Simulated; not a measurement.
# TiBr (model structure) sheet: optical absorption

A sheet has no bulk dielectric constant, so the results for TiBr (model structure) are given per area. The structure is a model built here, which may or may not match a known phase.

Method: DFT, PBE, plane-wave PAW, default files, scalar-relativistic, independent-particle optical response without local fields.

Report form: the programs' logs are mostly left out.

**1. Starting point**

The cell holds 4 atoms: 2 Br and 2 Ti. Cell: a = 5.850 Å, b = 3.370 Å, c = 35.444 Å, α = 90.0°, β = 90.0°, γ = 150.0°. All Zr replaced by Ti in a single layer of ZrBr. Vacuum lies along c. The height across the vacuum is the one that the program set for its solve, not the one typed.

**2. Relaxation**

Spectra hang on bond lengths, so the cell is first brought to its minimum.

This step: DFT, PBE, plane-wave PAW, default files, scalar-relativistic, relaxation.

Input file input.yaml:

```yaml
crystal:
  lattice:
    - [5.84969045, 0.0, 0.0]
    - [-2.91817661, 1.68479245, 0.0]
    - [0.0, 0.0, 22.10122998]
  atoms:
    - { symbol: Br, position: [0.33409926, 0.00229779, 0.63171261] }
    - { symbol: Br, position: [0.33148864, 0.99446593, 0.36828739] }
    - { symbol: Ti, position: [0.0, 0.0, 0.55036301] }
    - { symbol: Ti, position: [0.66558791, 0.99676372, 0.44963699] }
  periodic: [true, true, false]
kpoints:
  mp_grid: { grid: [15, 15, 1] }
scf:
  occupations: { method: fermi_dirac, width: 0.05 }
hamiltonian:
  xc: pbe
  pseudopotentials: { kind: paw }
output:
  forces: true
  stress: true
relax:
  f_tol: 0.02
  max_steps: 50
  cell: {}
```

The run is started by

```console
$ dft run input.yaml --threads 4 --pin off --max-ram 8192MiB --backend cpu --events-out ev --progress --plain --runs-dir out
```

Elapsed: 29 s, on 4 threads of Intel Xeon 6975P-C (Granite Rapids), shared host; peak memory 1.2 GiB.

With the open boundary the program solves in a cell lengthened to 35.4 Å along the normal; volumes below are of that cell.

Step by step:

```tsv
step	energy less that of the first step (eV)	largest force component (eV/Å)	volume (Å³)
1	0.0000	0.5226	349.32
2	0.1568	2.4593	345.23
3	-0.0870	0.2959	345.56
4	-0.0930	0.0353	343.76
5	-0.0933	0.0049	344.32
6*	-0.0932	0.0049	344.32
```

Relaxation steps marked * repeat the geometry before them on a plane-wave basis chosen anew for their cell, so energy and pressure can jump there. Relaxation step 2 was tried and not accepted.

The run keeps the 4 symmetry operations that it works with, so distortions that break them were not tested.

```tsv
cell as run	before	after	change
a (Å)	5.850	5.802	-0.8 %
b (Å)	3.370	3.349	-0.6 %
```

The atoms that moved most (Å, along periodic axes as changes of fractional coordinates times the final cell, across vacuum about the mean position):

```tsv
atom	dx	dy	dz	length
Br1	0.004	-0.006	-0.108	0.108
Br2	-0.004	0.006	0.108	0.108
Ti4	-0.002	0.003	0.068	0.068
Ti3	0.002	-0.003	-0.068	0.068
```

The relaxed structure:

```cif
data_structure
_symmetry_space_group_name_H-M 'P 1'
_symmetry_Int_Tables_number 1
_cell_length_a 5.8016
_cell_length_b 3.3489
_cell_length_c 35.4440
_cell_angle_alpha 90.000
_cell_angle_beta 90.000
_cell_angle_gamma 150.000
_cell_volume 344.32
loop_
_atom_site_label
_atom_site_type_symbol
_atom_site_fract_x
_atom_site_fract_y
_atom_site_fract_z
_atom_site_occupancy
Br1 Br 0.33285 0.99854 0.39085 1
Br2 Br 0.33274 0.99822 0.23270 1
Ti3 Ti 0.99948 0.99843 0.34125 1
Ti4 Ti 0.66611 0.99833 0.28230 1
```

The relaxation ends with a largest force component of 0.0049 eV/Å.

**3. Ground state and bands**

The self-consistent density comes first; it also tells whether there is a gap, which decides the occupations and the need for a Drude term.

This step: DFT, PBE, plane-wave PAW, default files, scalar-relativistic, ground state.

The cell differs from the one that the last finished run ended in (c 35.444 → 20.610 Å).

Input file input.yaml:

```yaml
crystal:
  lattice:
    - [5.8015727569, -0.0104449316, 0.0]
    - [-2.8971809034, 1.6796499046, 0.0]
    - [0.0, 0.0, 20.61]
  atoms:
    - { symbol: Br, position: [0.3328467138, -0.0014598561, 0.6359941202] }
    - { symbol: Br, position: [0.3327411912, 0.9982235761, 0.3640058798] }
    - { symbol: Ti, position: [-0.0005220075, -0.0015660201, 0.5506887228] }
    - { symbol: Ti, position: [0.6661099125, 0.9983297401, 0.4493112772] }
kpoints:
  mp_grid: { grid: [16, 16, 1] }
  band_path:
    path:
      - [0.0, 0.0, 0.0]
      - [-1.00020383, 0.33340128, 0.0]
      - [0.00020383, -0.33340128, 0.0]
      - [0.5, -0.5, 0.0]
      - [0.0, 0.0, 0.0]
    npoints: 15
scf:
  occupations: { method: fermi_dirac, width: 0.05 }
  n_extra_bands: 8
hamiltonian:
  xc: pbe
  pseudopotentials: { kind: paw }
output:
  forces: true
  stress: true
  populations: true
  write_bands: true
  write_density: true
  write_potential: true
  elf: true
  volumetric_format: npy
```

Elapsed: 4.4 s, on 4 threads; peak memory 0.92 GiB.

This run has no spin polarisation, although Ti can carry a moment.

Numbers from this step:

- free energy: -10569.0585 eV
- Fermi energy: 1.964 eV
- electrons: 38
- symmetry operations: 4
- gap on the path: 0 eV

There are states at the Fermi level within the smearing, so the occupations stay smeared and the carriers get a Drude term.

The electronic bands at the labelled points (eV, zero at the Fermi level; # counts the bands kept):

```tsv
point	#6	#7	#8	#9	#10	#11	#12	#13
Γ	-2.78	-2.16	-1.23	0.10	0.11	0.64	0.64	0.73
0.47 of the way	-3.66	-1.78	-1.21	-0.69	0.40	0.68	0.91	0.99
X	-4.75	-1.48	-0.96	-0.96	0.95	0.95	1.48	1.63
0.47 of the way	-3.76	-1.65	-1.14	-1.04	0.32	0.58	1.73	1.87
A1	-4.75	-1.48	-0.96	-0.96	0.95	0.95	1.48	1.63
0.53 of the way	-4.59	-1.55	-1.08	-0.99	0.61	0.71	1.62	1.63
Y	-3.75	-1.65	-1.14	-1.04	0.30	0.58	1.74	1.88
0.47 of the way	-3.34	-1.83	-1.24	-0.66	0.29	0.53	1.06	1.11
Γ	-2.78	-2.16	-1.23	0.10	0.11	0.64	0.64	0.73
```

Electrostatic potential energy in the ca plane at fractional y = 0.998, with atoms of Br and Ti within 0.2 Å of it. With pseudopotentials it is smooth inside the atoms' cores, unlike the true potential.

Ten even steps from '0' (-51 eV) to '9' (6 eV), each cell a mean:
```
99999999999999999999999999986322379999999999
99999999999999999999999999998544689999999999
99999999999999999999998766788888899999999999
99999999999999999999997432479999999999999999
99999999999999999999986322368999999999999999
99999999999999999999987322369999999999999999
99999999999999999999988644589999999999999999
99999999999999999986578877899999987568999999
99999999999999999840016899999999861004899999
99999999999999999710004899999999830001899999
99999999999999999820005899999999840002899999
99999999999999999972148999999988874127999999
99999999999999999998889999998766788889999999
99999999999999999999999999997423579999999999
99999999999999999999999999986222368999999999
```
Atoms in or near the plane, at fractional coordinates: Br at (0.64, 0.33), Br at (0.36, 0.33), Ti at (0.55, 0.00), Ti at (0.45, 0.67).

ELF in the ca plane at fractional y = 0.998, with atoms of Br and Ti within 0.2 Å of it. It is the smooth field of the valence electrons, not physical close to the nuclei.

Ten even steps from '0' (0.00) to '9' (0.89), each cell a mean:
```
00000000000000000000001258843644610000000000
00000000000000000000010123531365201100000000
00000000000000000000110133222221001100000000
00000000000000000000111466524763110000000000
00000000000000000000002621634896200000000000
00000000000000000001112654634885211100000000
00000000000000001356752366315763235665310000
00000000000000125899997211136642479999852100
00000000000000257996489621356422697469974200
00000000000001258981038732466423782018985210
00000000000000258992048632466422784039985200
00000000000000147999898523564201489899974100
00000000000000013688886325752132158998631000
00000000000000000123322248842566413432100000
00000000000000000000001269843612620000000000
```
Atoms in or near the plane, at fractional coordinates: Br at (0.64, 0.33), Br at (0.36, 0.33), Ti at (0.55, 0.00), Ti at (0.45, 0.67).

**4. Spectrum**

With the density converged, the vertical transitions are summed over the zone.

This step: DFT, PBE, plane-wave PAW, default files, scalar-relativistic, independent-particle optical response without local fields.

input.yaml, the sections that differ from step 3:

```yaml
kpoints:
  mp_grid: { grid: [21, 21, 1] }
scf:
  occupations: { method: fermi_dirac, width: 0.05 }
output:
  optics:
    e_range: [0, 15]
    de: 0.05
    sigma: 0.15
    drude_damping: 0.05
    nscf_kmesh: { grid: [36, 36, 1] }
    bands: { spectra_wanted_up_to: 15 }
# crystal, hamiltonian: as in step 3
```

The job ended after 2.1 min (4 threads; peak memory 5.1 GiB; 6.9 min of CPU time).

This step gave:

```
strongest absorbance peak                           : 10.61 eV
peak absorbance                                     : 19.72 %
bands summed                                        : 80
spectra valid up to                                 : 22.02 eV
program's estimate of the k-sum error in Im epsilon : 0.02 %
electrons in the f-sum                              : 27.57
```

The absorbance of the free sheet has structure finer than the step of the table below, so its rows give means over 0.5 eV, whole bins alone (the curve runs from 0.3 to 15 eV). Peaks (eV: height): E ∥ x 2.20: 18.2, 3.55: 11.4, 4.10: 18.8, 9.10: 18.2, 10.60: 19.7, 11.40: 17.6, 12.75: 15.6; E ∥ y 2.20: 18.2, 3.55: 11.4, 4.10: 18.8, 9.10: 18.2, 10.60: 19.7, 11.40: 17.6, 12.75: 15.6.

Absorbance of the free sheet against photon energy; means over each step:

```tsv
photon energy (eV)	E ∥ x (%)	E ∥ y (%)
1.0	4.03	4.03
1.5	5.83	5.83
2.0	14.9	14.9
2.5	10.2	10.2
3.0	10.4	10.4
3.5	10.3	10.3
4.0	14.9	14.9
4.5	10.5	10.5
5.0	9.03	9.03
5.5	8.83	8.83
6.0	7.20	7.20
6.5	8.34	8.33
7.0	8.26	8.26
7.5	7.58	7.58
8.0	8.11	8.11
8.5	11.4	11.4
9.0	16.6	16.6
9.5	14.6	14.6
10.0	17.5	17.5
10.5	19.1	19.1
11.0	15.6	15.7
11.5	15.9	15.9
12.0	12.5	12.5
12.5	14.2	14.2
13.0	14.5	14.5
13.5	12.1	12.1
14.0	9.93	9.93
14.5	8.52	8.52
```

The Im polarisability per area has structure finer than the step of the table below, so its rows give means over 0.5 eV, whole bins alone (the curve runs from 0.3 to 15 eV). Peaks (eV: height): E ∥ x 2.20: 16.1, 4.10: 8.98, 9.10: 3.88; E ∥ y 2.20: 16.1, 4.10: 8.97, 9.10: 3.88.

Table of Im polarisability per area by photon energy; means over each step:

```tsv
photon energy (eV)	E ∥ x (Å)	E ∥ y (Å)
1.0	6.73	6.74
1.5	6.43	6.43
2.0	13.8	13.8
2.5	7.37	7.38
3.0	6.12	6.12
3.5	5.17	5.17
4.0	6.99	6.99
4.5	4.16	4.16
5.0	3.14	3.13
5.5	2.77	2.77
6.0	2.04	2.04
6.5	2.20	2.20
7.0	2.04	2.04
7.5	1.72	1.72
8.0	1.74	1.74
8.5	2.38	2.38
9.0	3.52	3.52
9.5	2.85	2.84
10.0	3.38	3.38
10.5	3.58	3.58
11.0	2.68	2.69
11.5	2.62	2.62
12.0	1.88	1.88
12.5	2.10	2.10
13.0	2.08	2.08
13.5	1.62	1.62
14.0	1.25	1.25
14.5	1.02	1.02
```

The Re polarisability per area by photon energy:

```tsv
photon energy (eV)	E ∥ x (Å)	E ∥ y (Å)
0.5	9.09	9.06
1.0	6.73	6.72
1.5	9.64	9.63
2.0	6.25	6.25
2.5	-1.50	-1.51
3.0	0.826	0.833
3.5	1.15	1.16
4.0	2.42	2.40
4.5	-1.96	-1.96
5.0	-1.06	-1.06
5.5	-0.430	-0.429
6.0	-0.218	-0.218
6.5	0.365	0.365
7.0	-0.357	-0.356
7.5	0.214	0.214
8.0	1.09	1.09
8.5	1.27	1.27
9.0	1.06	1.06
9.5	-0.0243	-0.0222
10.0	0.526	0.525
10.5	-0.537	-0.537
11.0	-1.32	-1.32
11.5	-1.61	-1.61
12.0	-1.12	-1.12
12.5	-0.915	-0.916
13.0	-1.53	-1.53
13.5	-1.65	-1.65
14.0	-1.61	-1.61
14.5	-1.46	-1.46
15.0	-1.39	-1.39
```

**5. Summary of results**

* gap on the path: 0 eV
* strongest absorbance peak: 10.6 eV
* peak absorbance: 19.7 %

**Reading.** At this level (PBE, independent particles) the TiBr sheet is metallic or nearly so and absorbs 17.5 % of green light at normal incidence (E ∥ x). In the base run the highest peak of the absorbance, the carriers’ rise at the lowest energies apart, is 19.7 % of normally incident light, at 10.61 eV (E ∥ x, up to 15 eV). The carriers' damping of 0.05 eV is typed, not computed; it shapes the response at the lowest energies. The run has no spin polarisation; magnetic order or correlation, untested here, could change the spectrum. In the base run the cell is 20.6 Å high, and the in-plane polarisability is (ε − 1) times that height over 4π; a run in another cell uses its own height. Bands touch or overlap by little at this level, so the carriers are few and their weight hangs on smearing, mesh and functional. The Fermi-Dirac width of 0.05 eV acts as an electron temperature of 580 K in the carriers' term. Besides steps told in other documents, this task had 1 step that ran out of time; those not told in a step above aren't shown.

[Logs are printed without paths, hosts, clocks, repeated set-up lines and the standing remarks that a program may print on its own settings, such as how far it seeks lower states.]

[Hosts, paths, dates, database ids (printed as entryN), source tags and the programs' standing remarks are cut or masked in the printed files.]
